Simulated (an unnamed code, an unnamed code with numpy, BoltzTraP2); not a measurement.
# KI: electron mobility, acoustic against temperature, fitted and tested on a withheld row

System: KI, 2 K and 2 I in the cell, space group Cmcm. Cell as run: a = 4.704, b = 4.704, c = 8.293 Å, angles 90.0, 90.0, 120.0°, 4 atoms. From the study “What limits the mobility in KI”.

Method: DFT LDA, scalar-relativistic, plane waves, PAW (unnamed code). Settings shared by all rows: cutoff 420 eV. The relaxation-time mobilities include in-scattering, computed again from the inputs after a first pass without it. The continuum model cannot tell whether a carrier traps itself on a few atoms, as holes do in many halides and oxides. Two models stand side by side: the polaron model dresses the carrier and counts polar modes alone, while the relaxation-time model keeps the bare mass and adds acoustic and impurity scattering, so their mobilities need not agree. Hellwarth's formula also reads low where kT is well under the phonon energy, by about 3kT/2ħω. These are closed-form models on parabolic, isotropic bands, good for trends.

Models at n = N_ionised = 1e16 cm^-3; no intervalley or optical deformation scattering.

The table, with one value held back:

```tsv
temperature (K)	electron mobility, acoustic (cm²/Vs)
100	12200
150	6660
200	4330
300	2360
400	1530
500	?
700	662
```

Q: What electron mobility, acoustic should the row at temperature = 500 K hold? Fit a suitable law to the other rows.

**Law.** Phonon-limited mobilities often follow a power of the temperature over a limited range, a straight line of ln μ against ln T. Only rows from 200 K up are used. In symbols, ln μ = c0 + c1 ln T, with electron mobility, acoustic in cm²/Vs.

**Fit.** Least squares on 4 rows: the means are 5.88617 for ln T and 7.492 for ln μ; the sums about the means are Sxx = 0.832076 and Sxy = -1.24762. So c1 = Sxy/Sxx = -1.4994 and c0 = 7.492 − c1 × 5.88617 = 16.318.

```tsv
temperature (K)	ln T	ln μ	computed	fit	computed − fit
200	5.2983	8.3733	4330	4331.8	-1.8
300	5.7038	7.7664	2360	2358.4	1.6
400	5.9915	7.3330	1530	1532.0	-2.0
700	6.5511	6.4953	662	662.0	0.0
```

The exponent is c1 = -1.5, so μ goes as T^-1.5 over this range. This recovers the T^(−3/2) law that the deformation-potential formula has built in.

**Prediction.** At temperature = 500 K, ln T = 6.2146, the fit gives ln μ = 6.9998, so the law predicts 1096.4 cm²/Vs. The computed value is 1100 cm²/Vs, 3.6 above the prediction (0.3 % of it). The row lies between fitted rows, so this is an interpolation.

Measured cost of this study's runs, whether or not they are used above (LDA, KI, 4 atoms), all on 2 threads of Arm Neoverse V2, shared host:

| program | run | k-mesh | cutoff | dense mesh | runs | wall time |
| --- | --- | --- | --- | --- | --- | --- |
| unnamed code | SCF | 4×4×2 | 420 eV | – | 2 | 1.7 to 2 s each |
| unnamed code | cell relaxation | 6×6×4 | 420 eV | – | 3 | 9.9 to 28 s each |
| unnamed code | SCF, dense-mesh levels and bands, from a saved state | 6×6×4 | 420 eV | 14×14×8 | 1 | 30 s |
| unnamed code | SCF and states at listed k-points, from a saved state | 6×6×4 | 420 eV | – | 1 | 21 s |
| BoltzTraP2 | BoltzTraP2 interpolation and integration | – | – | 14×14×8 | 1 | 3.3 s |
| unnamed code | relaxation of atoms and states at listed k-points | 4×4×2 | 420 eV | – | 8 | 3.8 to 7.5 s each |
| unnamed code | relaxation of atoms | 4×4×2 | 420 eV | – | 1 | 38 s |
| unnamed code | DFPT phonons | 6×6×4 | 420 eV | – | 1 | 3.3 min |

[Launcher and loader lines and one remark on files are left out of these logs.]

[Logs are printed without paths, hosts, clocks, repeated set-up lines and the standing remarks that a program may print on its own settings, such as how far it seeks lower states.]

[Hosts, paths, dates, database ids (printed as entryN), source tags and the programs' standing remarks are cut or masked in the printed files.]
